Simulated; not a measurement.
# Quasiparticle gap of MoS2 (layers cut from the bulk crystal), part 2 of 2

How far does one-shot GW move the PBEsol gap of MoS2 (layers cut from the bulk crystal)?

PBEsol, then G0W0 on it, plane waves, PAW. Known limits of the many-body steps: finite bands, screening cutoff and k mesh; no spin-orbit coupling in G0W0; screening cutoff under 40 eV in some runs.

So far. Step 2 (Relaxing the structure): The program's warnings for this run: band table not solved further. Step 3 (The PBEsol band structure): Over mesh and path the gap is 0.992 eV, from k = Γ to k = (0.167, 0.167, 0.000). The least direct gap found is 1.770 eV, at k = (0.333, 0.333, 0.000). On the 9×9×1 mesh alone the same run gives 1.063 eV, so that mesh misses an edge of PBEsol: 1.063 − 0.992 = +0.071 eV. The program's warnings for this run: xc potential rough in thin density.

## (4) The quasiparticle correction

G0W0 replaces the xc potential by a self-energy built once from the orbitals of the start. Levels are corrected in the window of bands that the input names, at points of the mesh.

This step: G0W0 on PBEsol, plane waves, PAW.

The input, input.yaml:

```yaml
crystal:
  lattice:
    - [3.1159354134, 0.0, 0.0]
    - [-1.5579677067, 2.6984792245, 0.0]
    - [0.0, 0.0, 41.1]
  atoms:
    - { symbol: S, position: [0.75, 0.25, 0.3913035807] }
    - { symbol: Mo, position: [0.0833333333, 0.9166666667, 0.4293211698] }
    - { symbol: S, position: [0.75, 0.25, 0.4673199411] }
    - { symbol: S, position: [0.0833333333, 0.9166666667, 0.5326951637] }
    - { symbol: Mo, position: [0.4166666667, 0.5833333333, 0.5706364349] }
    - { symbol: S, position: [0.0833333333, 0.9166666667, 0.6086964193] }
  periodic: [true, true, false]
kpoints:
  mp_grid: { grid: [9, 9, 1] }
hamiltonian:
  xc: pbesol
scf:
  occupations: { method: fixed }
  convergence: { dr2_threshold: 1.0e-10 }
gw:
  n_empty_bands: 459
  ecut_chi: 70.0
  qp_bands: [v2, c2]
  qp_kpoints: band_edges
  screening: { model: contour_deformation }
```

Launch:

```console
dft run input.yaml --threads 3 --pin off --max-ram 92160MiB --backend cuda --events-out ev --progress --plain --runs-dir out --devices 1 --max-vram 13GiB
```

Numbers of over 12 decimals in the logs are rounded to 6 here.

What it wrote:

```text
GPUs: using 1 of 1 available (devices: 1).
[...]
GPU FFT provider: cuFFT
GPU libraries: cuBLAS 13.8.2, cuFFT 12.4.0, cuSOLVER 12.3.4
Crystal: 6 atoms, lattice volume = 345.581 Å³
Basis set: ecut = 420 eV, 6701 PW (Γ)
Bands: 32, of which v1, the nominal top of the filled ones, is band 26 counted from 1 (25 counted from 0)
Symmetry: 6 space group operations
[...]
k-points: 12 of 81 (time reversal used)
[...]
GPU buffer pool allocated for 165888 grid points (all kernels)
[...]
SCF iter   1: F=—  HF=-13340.256717 eV  |F-HF|=—  |Δ(HF+E_count)|=         —  Δρ=4.01e-3  dr2=1.22e-1  ethr=1.77e-3  ⟨swp⟩=7.0  Hψ=2312  notcnv=0  defer=42
[...]
SCF iter  15: F=-13340.257615 eV  HF=-13340.257615 eV  |F-HF|=8.91e-11  |Δ(HF+E_count)|=  3.27e-11  Δρ=4.79e-8  dr2=4.18e-11  ethr=1.00e-12  ⟨swp⟩=3.1  Hψ=736  notcnv=0
SCF 1 converged in 15 iterations: F = -13340.257615 eV  dr2 = 4.18e-11
[...]
NSCF: frozen V_eff on 12 k-points, pencils in batches of 32, up to order 128
the band table was solved once the SCF had ended and its energy, with any forces and stress, was formed, with the checks that follow a solve (2170 applications of the Hamiltonian). They found nothing against the state; the energy, forces and stress were not computed again (output.eigenvalues in the input reference)
[...]
G₀W₀ screening: q 1/12
[... further progress lines ...]
[...]
SCF converged after 15 iterations
Free energy (F): -13340.257615 eV
[...]
Internal energy: -13340.257615 eV  (E = F + TS)
E sigma→0 (E₀):  -13340.257615 eV
Fermi energy:    -5.219270 eV
[...]
--- Band table (eV; the first three rows and the last of 12) ---
  k-point 0: bands = [... 22 lower, -7.3257, -7.1940, -6.3161, -5.2193, -3.1083, -3.1083, -2.9707, -2.9707, ... 2 higher]
  k-point 1: bands = [... 22 lower, -7.2448, -6.7743, -6.3383, -5.5757, -3.2865, -3.2612, -3.1605, -3.1111, ... 2 higher]
  k-point 2: bands = [... 22 lower, -7.4616, -6.9575, -6.6865, -6.4543, -3.9053, -3.5047, -3.4570, -3.2542, ... 2 higher]
  k-point 11: bands = [... 22 lower, -8.2939, -8.0266, -6.0086, -5.8765, -4.1065, -4.0040, -3.0630, -3.0041, ... 2 higher]
--- G₀W₀: contour deformation, 7 samples at zero and on the imaginary axis and 2 off it, 81 q-points, 459 empty bands' worth ---
  eigenvalues of the whole cell's RPA ε∞ on this k-mesh (on a slab, of 1 + 4πα/V) = 1.2459, 5.2252, 5.2252; static W/v taken at q = 0 is 0.366664
  gw.qp_kpoints: band_edges: 10 of 12 stored k-points solved, in 1 pass; an edge of the gap read off the rows below is read off those points alone
    valence top: of the k-points left out ik 8 came nearest to being solved in a further pass, in band 26 (counted from 1, as in the quasiparticle table): it holds the edge there only if its correction is more favourable than any solved in that band by at least 0.941 eV; those differ by 0.159 eV
    conduction bottom: of the k-points left out ik 4 came nearest to being solved in a further pass, in band 27 (counted from 1, as in the quasiparticle table): it holds the edge there only if its correction is more favourable than any solved in that band by at least 0.579 eV; those differ by 0.161 eV
    ik  band        ε_KS         Σx   Σc(E_QP)       V_xc       Z   E_QP_lin       E_QP  E_QP is
     0    25     -6.3161   -18.6170     1.1547   -17.5250  0.7307    -6.2535    -6.2534  root
     0    26     -5.2193   -19.3837     0.7698   -18.7362  0.7409    -5.0972    -5.0969  root
     0    27     -3.1083   -13.7586    -3.9395   -18.4405  0.7365    -2.3522    -2.3658  root
     0    28     -3.1083   -13.7586    -3.9395   -18.4405  0.7365    -2.3522    -2.3658  root
     1    25     -6.3383   -18.8445     1.1977   -17.7143  0.7304    -6.2708    -6.2707  root
     1    26     -5.5757   -19.3298     0.9635   -18.4691  0.7397    -5.4730    -5.4728  root
     1    27     -3.2865   -13.5624    -3.9220   -18.1830  0.7312    -2.5743    -2.5878  root
     1    28     -3.2612   -13.7870    -3.9962   -18.5268  0.7376    -2.5035    -2.5175  root
     2    25     -6.6865   -19.2066     1.3574   -17.9329  0.7272    -6.6028    -6.6027  root
     2    26     -6.4543   -19.2796     1.3067   -18.0636  0.7322    -6.3639    -6.3637  root
     2    27     -3.9053   -13.5232    -3.7598   -17.9646  0.7394    -3.2134    -3.2237  root
     2    28     -3.5047   -14.3767    -3.8092   -18.9111  0.7303    -2.7660    -2.7795  root
     3    25     -7.0976   -18.8121     1.4831   -17.3832  0.7259    -7.0435    -7.0434  root
     3    26     -6.8950   -18.9666     1.4761   -17.5483  0.7290    -6.8372    -6.8371  root
     3    27     -3.7470   -14.2148    -4.0479   -19.0163  0.7335    -2.9792    -2.9935  root
     3    28     -3.6709   -15.3908    -4.0375   -20.2499  0.7284    -2.8320    -2.8494  root
     5    25     -6.5086   -19.1994     1.3587   -17.9060  0.7295    -6.4434    -6.4433  root
     5    26     -6.1974   -19.3193     1.2715   -18.1277  0.7353    -6.1176    -6.1175  root
     5    27     -3.8595   -13.4779    -3.6837   -17.8278  0.7393    -3.1836    -3.1934  root
     5    28     -3.5370   -13.6615    -3.8653   -18.2475  0.7364    -2.8034    -2.8162  root
     6    25     -6.8542   -19.6160     1.5312   -18.1729  0.7273    -6.7662    -6.7660  root
     6    26     -6.7458   -19.7483     1.4416   -18.4309  0.7259    -6.6218    -6.6216  root
     6    27     -4.1563   -13.7042    -3.6579   -18.0555  0.7419    -3.4530    -3.4630  root
     6    28     -3.7378   -14.1505    -3.8630   -18.7570  0.7358    -2.9814    -2.9944  root
     7    25     -6.6516   -19.2249     1.3862   -17.9094  0.7328    -6.5810    -6.5809  root
     7    26     -6.5255   -19.3109     1.3677   -18.0240  0.7330    -6.4448    -6.4446  root
     7    27     -3.8371   -14.6326    -3.9354   -19.3373  0.7349    -3.0538    -3.0677  root
     7    28     -3.4586   -15.3632    -4.1197   -20.2965  0.7267    -2.6267    -2.6449  root
     9    25     -6.7125   -19.5979     1.3041   -18.4317  0.7281    -6.5749    -6.5746  root
     9    26     -6.5512   -19.6863     1.2947   -18.5301  0.7289    -6.4132    -6.4128  root
     9    27     -4.0778   -13.9751    -3.6753   -18.3558  0.7416    -3.3620    -3.3725  root
     9    28     -3.4696   -14.0066    -3.9066   -18.6342  0.7338    -2.7350    -2.7486  root
    10    25     -6.3132   -19.1683     0.8805   -18.4504  0.7344    -6.1510    -6.1506  root
    10    26     -6.1723   -19.2609     0.8698   -18.5603  0.7348    -6.0036    -6.0031  root
    10    27     -3.8179   -15.7252    -3.8585   -20.3899  0.7304    -2.9959    -3.0117  root
    10    28     -3.6270   -16.0261    -3.9415   -20.7928  0.7271    -2.7838    -2.8018  root
    11    25     -6.0086   -19.2230     0.5669   -18.8672  0.7363    -5.7982    -5.7975  root
    11    26     -5.8765   -19.2866     0.5544   -18.9491  0.7363    -5.6602    -5.6596  root
    11    27     -4.1065   -16.1633    -3.6850   -20.6754  0.7335    -3.2645    -3.2796  root
    11    28     -4.0040   -16.1754    -3.6706   -20.6739  0.7335    -3.1610    -3.1761  root
```

The job ended after 2.3 min (1 × NVIDIA H100 80GB HBM3 (shared by 6 runs) with 3 threads of AMD EPYC 7R13 (Zen 3), shared host; peak memory 2.3 GiB; 3.6 min of CPU time).

Numbers from this step:

- bands summed: 485
- plane waves in the screening matrix: 453
- q-points in the mesh: 81
- G0W0 gap over the corrected points: 1.634 eV
- k of the valence top: 0, 0, 0
- k of the conduction bottom: 0.1111, 0.2222, 0
- starting gap on the mesh: 1.063 eV
- Z at the valence top: 0.7409
- Z at the conduction bottom: 0.7419
- least direct G0W0 gap over the corrected points: 2.380 eV

Over 10 of 12 irreducible mesh points the G0W0 gap is 1.634 eV, from k = Γ to k = (0.111, 0.222, 0.000). The PBEsol gap of this run on the mesh is 1.063 eV. The two states that bound the G0W0 gap lie that far apart at the start, so the correction of the gap is 1.634 − 1.063 = +0.571 eV.

Labels follow the order of the start: v1 is the top filled band, c1 the lowest empty one; levels that stay degenerate share a row, the window can cut a multiplet, doubted levels are not marked in this list, bands outside the window were not corrected, and the list may be a part of the corrected levels. The levels before and after the correction (eV, zero at the valence-band top of each column):

|  | conduction bottom | valence top |
| --- | --- | --- |
| Kohn-Sham | 1.06 | 0.00 |
| G0W0 | 1.63 | 0.00 |

|  | level | occupation | energy (eV) |
| --- | --- | --- | --- |
| Kohn-Sham | Γ v2 | 2 | -1.097 |
| Kohn-Sham | Γ v1 | 2 | 0.000 |
| Kohn-Sham | Γ c1-c2 | 0 | 2.111 |
| Kohn-Sham | (0.111 0.222 0) v2 | 2 | -1.635 |
| Kohn-Sham | (0.111 0.222 0) v1 | 2 | -1.527 |
| Kohn-Sham | (0.111 0.222 0) c1 | 0 | 1.063 |
| Kohn-Sham | (0.111 0.222 0) c2 | 0 | 1.481 |
| G0W0 | Γ v2 | 2 | -1.156 |
| G0W0 | Γ v1 | 2 | 0.000 |
| G0W0 | Γ c1-c2 | 0 | 2.731 |
| G0W0 | (0.111 0.222 0) v2 | 2 | -1.669 |
| G0W0 | (0.111 0.222 0) v1 | 2 | -1.525 |
| G0W0 | (0.111 0.222 0) c1 | 0 | 1.634 |
| G0W0 | (0.111 0.222 0) c2 | 0 | 2.102 |

The parts of the quasiparticle energy for the two states that bound the G0W0 gap, in eV on the run's own scale (QP = start + Σx + Σc − Vxc, with Σc at the quasiparticle energy):

| edge | k | band | start | Σx | Σc | Vxc | Z | QP |
| --- | --- | --- | --- | --- | --- | --- | --- | --- |
| valence top | Γ | 26 | −5.219 | −19.384 | 0.770 | −18.736 | 0.741 | −5.097 |
| conduction bottom | (0.111, 0.222, 0.000) | 27 | −4.156 | −13.704 | −3.658 | −18.055 | 0.742 | −3.463 |

## (5) Spin-orbit coupling in PBEsol

This run has two-component orbitals with spin-orbit coupling.

This step: DFT, PBEsol with spin-orbit coupling, plane waves, PAW.

input.yaml, the sections that differ from step 4:

```yaml
kpoints:
  mp_grid: { grid: [9, 9, 1] }
  band_path:
    path:
      - [0.0, 0.0, 0.0]
      - [0.5, 0.0, 0.0]
      - [0.3333333333, 0.3333333333, 0.0]
      - [0.1666666667, 0.1666666667, 0.0]
    npoints: 1
scf:
  occupations: { method: fermi_dirac, width: 0.02 }
  n_extra_bands: 12
magnetization:
  noncollinear: true
  spin_orbit: true
output:
  eigenvalues: true
  forces: true
  stress: true
# crystal, hamiltonian: as in step 4
# gw: removed
```

What it wrote:

```text
[...]
GPUs: using 1 of 1 available (devices: 1).
[...]
non-collinear run that drives no moment, with spin-orbit: no starting moment large enough to seed its density (crystal.atoms[].spin), no starting occupations that ask for one, no magnetisation constraint and no magnetic field, so the semilocal B_xc is pinned to zero
[...]
GPU FFT provider: cuFFT
GPU libraries: cuBLAS 13.8.2, cuFFT 12.4.0, cuSOLVER 12.3.4
Crystal: 6 atoms, lattice volume = 345.581 Å³
Basis set: ecut = 420 eV, 6701 PW (Γ), exchange–correlation on 48×48×576 points (8 copies of the dense FFT grid, shifted against one another)
Bands: 64, of which v1, the nominal top of the filled ones, is band 52 counted from 1 (51 counted from 0)
Symmetry: 6 space group operations + 6 with time reversal
[...]
k-points: 12 of 81 (time reversal used)
Projection manifold: j_resolved (fully-relativistic pseudo-atomic orbitals)
[...]
GPU buffer pool allocated for 165888 grid points (all kernels)
[...]
SCF iter   1: F=—  HF=-13345.290868 eV  |F-HF|=—  |Δ(HF+E_count)|=         —  Δρ=4.72e-2  dr2=1.09e1  dr2_m=0.00e0 (ungated)  ethr=3.10e-3  |M|=0.00e0 ∫|m|=0.00e0 μB  |m|>n=0.0e0 m-floor=0.0e0 τ_xc=0.0e0  β_m=0.30  ⟨swp⟩=11.9  Hψ=5716  notcnv=0
[...]
spin=Noncollinear: Resta preconditioning applied to the charge; magnetization (m_x, m_y, m_z) channels mix plain (no charge-response kernel on spin).
[...]
Absolute magnetization: 0.0000 μB (∫|m|)
  site 0: m = (+0.0000, +0.0000, +0.0000) μB, |m| = 0.0000 μB  (R = 0.98 Å)
  site 1: m = (+0.0000, +0.0000, +0.0000) μB, |m| = 0.0000 μB  (R = 0.98 Å)
  site 2: m = (+0.0000, +0.0000, +0.0000) μB, |m| = 0.0000 μB  (R = 0.98 Å)
  site 3: m = (+0.0000, +0.0000, +0.0000) μB, |m| = 0.0000 μB  (R = 0.98 Å)
  site 4: m = (+0.0000, +0.0000, +0.0000) μB, |m| = 0.0000 μB  (R = 0.98 Å)
  site 5: m = (+0.0000, +0.0000, +0.0000) μB, |m| = 0.0000 μB  (R = 0.98 Å)
Free energy (F): -13342.567600 eV
[...]
Internal energy: -13342.567600 eV  (E = F + TS)
E sigma→0 (E₀):  -13342.567600 eV
Fermi energy:    -4.716138 eV
[...]
--- Forces (eV/Å), atoms counted from 1 ---
  atom   1  S      0.00000000     0.00000000    -0.08080164
  atom   2  Mo    -0.00000000     0.00000000    -0.09779187
  atom   3  S      0.00000000     0.00000000    -0.03218911
  atom   4  S      0.00000000     0.00000000     0.03092293
  atom   5  Mo     0.00000000     0.00000000     0.10140225
  atom   6  S      0.00000000     0.00000000     0.07846536
  max |Σ_I F_I| component: 7.92e-6 eV/Å
--- 2D stress c σ (N/m, compression-positive) ---
        3.819653       0.000000       0.000000
        0.000000       3.819653       0.000000
        0.000000       0.000000       0.000000
  P = ½ c Tr σ = 3.8197 N/m
--- Band table (eV; the first three rows and the last of 12) ---
  k-point 0: bands = [... 48 lower, -6.3101, -6.3101, -5.2163, -5.2163, -3.1476, -3.1476, -3.0735, -3.0735, ... 8 higher]
  k-point 1: bands = [... 48 lower, -6.3363, -6.3306, -5.5749, -5.5720, -3.3072, -3.2978, -3.2489, -3.2474, ... 8 higher]
  k-point 2: bands = [... 48 lower, -6.6864, -6.6803, -6.4573, -6.4465, -3.9099, -3.9028, -3.5135, -3.5127, ... 8 higher]
  k-point 11: bands = [... 48 lower, -6.0790, -5.9467, -5.9361, -5.8035, -4.1101, -4.1083, -4.0069, -4.0051, ... 8 higher]
[key lines of the parts left out:]
SCF converged after 13 iterations
Magnetization: |M| = 0.0000 μB,  M = (+0.0000, +0.0000, +0.0000) μB
```

The job ended after 11 s (1 × NVIDIA H100 80GB HBM3 (shared by 6 runs) with 3 threads; peak memory 1.1 GiB).

Numbers from this step:

- gap: 0.9674 eV
- valence top at: Γ
- conduction bottom at: k = (0.167, 0.167, 0.000)
- least direct gap: 1.693 eV
- cell height: 41.10 Å
- thickness between outer atoms: 8.935 Å
- ionisation potential (top face): 5.275 eV
- electron affinity (top face): 4.307 eV

Over mesh and listed points the gap is 0.967 eV, from k = Γ to k = (0.167, 0.167, 0.000). The least direct gap found is 1.693 eV, at k = (0.333, 0.333, 0.000). On the 9×9×1 mesh alone the same run gives 1.039 eV, so that mesh misses an edge of PBEsol+SOC: 1.039 − 0.967 = +0.072 eV. PBEsol+SOC against PBEsol: 0.967 − 0.992 = −0.025 eV, with the same mesh, set of files (read in its fully relativistic form for the spin-orbit run) and cutoff, and both edges at the same k points. The spin-orbit run sees mesh and listed points alone, so its gap is an upper bound: the coupling can move an edge off these points, the more so as this crystal has no centre of inversion, and the change over the zone, its sign included where it is small, is not known.

## (6) The runs together

Each gap is the least one over the points named; times are wall times on shared hosts, not benchmarks. A G0W0 time includes the run's own self-consistent start. Runs with listed points see these and the mesh alone, so an edge that moves elsewhere is missed. Rows marked * are further runs, not shown as steps, whose inputs differ from the G0W0 step on the same start in the columns given; solver thresholds can differ too.

| level | mesh | files, cutoff | bands summed, screening | points | gap (eV) | valence top | conduction bottom | least direct gap (eV) | time |
| --- | --- | --- | --- | --- | --- | --- | --- | --- | --- |
| PBEsol | 9×9×1 | soft_2 PAW, 420 eV | - | mesh and path | 0.992 | Γ | (0.167, 0.167, 0.000) | 1.770 | 12 s |
| PBEsol+SOC | 9×9×1 | soft_2 PAW, 420 eV | - | mesh and listed points | 0.967 | Γ | (0.167, 0.167, 0.000) | 1.693 | 11 s |
| G0W0@PBEsol* | 9×9×1 | soft_2 PAW, 420 eV | 209, 38 eV | 10 of 12 irreducible mesh points | 1.582 | Γ | (0.111, 0.222, 0.000) | 2.402 | 49 s |
| G0W0@PBEsol | 9×9×1 | soft_2 PAW, 420 eV | 485, 70 eV | 10 of 12 irreducible mesh points | 1.634 | Γ | (0.111, 0.222, 0.000) | 2.380 | 2.3 min |

## (7) Outcome

```json
{
 "PBEsol gap over mesh and path": "0.992 eV, from k = Γ to k = (0.167, 0.167, 0.000)",
 "G0W0@PBEsol gap over 10 of 12 irreducible mesh points": "1.634 eV, from k = Γ to k = (0.111, 0.222, 0.000)",
 "PBEsol+SOC gap over mesh and listed points": "0.967 eV",
 "GW settings": "9×9×1 mesh, 459 empty bands, screening to 70 eV",
 "known limits": "finite bands, screening cutoff and k mesh; no spin-orbit coupling in G0W0; screening cutoff under 40 eV in some runs"
}
```

What this shows: Over 10 of 12 irreducible mesh points the G0W0 gap is 1.634 eV, from k = Γ to k = (0.111, 0.222, 0.000). The PBEsol gap of this run on the mesh is 1.063 eV. The two states that bound the G0W0 gap lie that far apart at the start, so the correction of the gap is 1.634 − 1.063 = +0.571 eV. The valence state moves by −5.097 − (−5.219) = +0.122 eV and the conduction state by −3.463 − (−4.156) = +0.693 eV, on the run's own scale; with 209 bands the edge states move by +0.491 and +1.010 eV, so the split between the edges depends on the bands and cutoff. Over mesh and path, PBEsol puts the conduction bottom at k = (0.167, 0.167, 0.000), where no G0W0 correction was computed. The G0W0 gap over the whole zone is therefore not known from this run; at its settings it can only be equal to or under the 1.634 eV found, and no correction is carried over from another point. For the start itself the gap is 0.992 eV over mesh and path and 1.063 eV on the mesh of the G0W0 run. From 209 bands and 38 eV to 485 bands and 70 eV the gap moves by 1.634 − 1.582 = +0.052 eV; bands and screening cutoff rise together, so their parts are not told apart. Two runs can't test a law of convergence, so the limit is not known. PBEsol+SOC against PBEsol: 0.967 − 0.992 = −0.025 eV, with the same mesh, set of files (read in its fully relativistic form for the spin-orbit run) and cutoff, and both edges at the same k points. The spin-orbit run sees mesh and listed points alone, so its gap is an upper bound: the coupling can move an edge off these points, the more so as this crystal has no centre of inversion, and the change over the zone, its sign included where it is small, is not known. What spin-orbit coupling does to the G0W0 levels was not computed, so no sum with the G0W0 gap is formed. The G0W0 runs are scalar-relativistic. No pair of G0W0 runs that differ in the mesh alone is shown (9×9×1 is a supercell whose nearest images lie 28 Å apart), so the error from the mesh is not known here. G0W0 is shown with one set of atomic data (soft_2 PAW), so the error from the files is not known here. A screening cutoff under 40 eV is crude: G0W0@PBEsol with 209 bands at 38 eV.

[Paths, hosts, dates, memory and timing lines, banners, echoed tables and standing remarks are left out of the program output.]

[Logs are printed without paths, hosts, clocks, repeated set-up lines and the standing remarks that a program may print on its own settings, such as how far it seeks lower states.]

[Runs of the session that timed out or met a known fault of the program may be left out.]

[Cells called generated may have been cut or substituted from an entry of the Crystallography Open Database or the Materials Project.]

[Hosts, paths, dates, database ids (printed as entryN), source tags and the programs' standing remarks are cut or masked in the printed files.]
